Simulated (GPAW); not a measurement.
Cu3N (Pm-3m), treated twice.

The database entry behind the starting cell differs from later determinations by our own check (0.1 to 0.3 % short, probably kX units), so it need not match the best structure at ambient conditions.

```cif
data_structure
_symmetry_space_group_name_H-M 'P 1'
_symmetry_Int_Tables_number 1
_cell_length_a 3.8070
_cell_length_b 3.8070
_cell_length_c 3.8070
_cell_angle_alpha 90.000
_cell_angle_beta 90.000
_cell_angle_gamma 90.000
_cell_volume 55.18
loop_
_atom_site_label
_atom_site_type_symbol
_atom_site_fract_x
_atom_site_fract_y
_atom_site_fract_z
_atom_site_occupancy
Cu1 Cu 0.50000 0.00000 0.00000 1
Cu2 Cu 0.00000 0.50000 0.00000 1
Cu3 Cu 0.00000 0.00000 0.50000 1
N4 N 0.00000 0.00000 0.00000 1
```

The cell and positions come from the Crystallography Open Database and are kept as given unless a step says otherwise.

The first (GPAW, G0W0 on PBE, PAW, 4×4×4 mesh, 381 bands, screening to 210 eV, Godby-Needs plasmon pole) moved the gap on the mesh from 0.17 eV to 0.10 eV.

Question: What gap does the second give (GPAW, one-shot HSE06 on PBE, PAW, 4×4×4 mesh, static)?

1.36 eV, that is +1.27 eV from the first. A hybrid holds a fixed share of exchange, and no screening is computed.

The 4×4×4 mesh is coarse for this cell, which bears on the long-range parts of exchange and screening.

Measured cost of this study's runs, whether or not they are used above (GPAW, Cu3N, 4 atoms, cutoff 600 eV), all on 4 MPI ranks of Intel Xeon Platinum 8559C (Emerald Rapids), shared host:

| run | level | k-mesh | bands | screening cutoff | frequencies | wall time |
| --- | --- | --- | --- | --- | --- | --- |
| SCF | PBE | 6×6×6 | – | – | – | 7.7 s |
| states at fixed density | PBE | 4×4×4 | 830 | – | – | 18 s |
| G0W0 | PBE | 4×4×4 | 381 | 210 eV | plasmon pole | 8.5 min |
| hybrid levels | HSE06 on PBE | 4×4×4 | – | – | – | 5.4 s |

Each time is that of one step. Some steps read the files of earlier runs, which need not all be listed here.

[Paths, hosts, dates, memory and timing lines, banners, echoed tables and standing remarks are left out of the program output.]

[Logs are printed without paths, hosts, clocks, repeated set-up lines and the standing remarks that a program may print on its own settings, such as how far it seeks lower states.]

[Runs of the session that timed out or met a known fault of the program may be left out.]

[Hosts, paths, dates, database ids (printed as entryN), source tags and the programs' standing remarks are cut or masked in the printed files.]
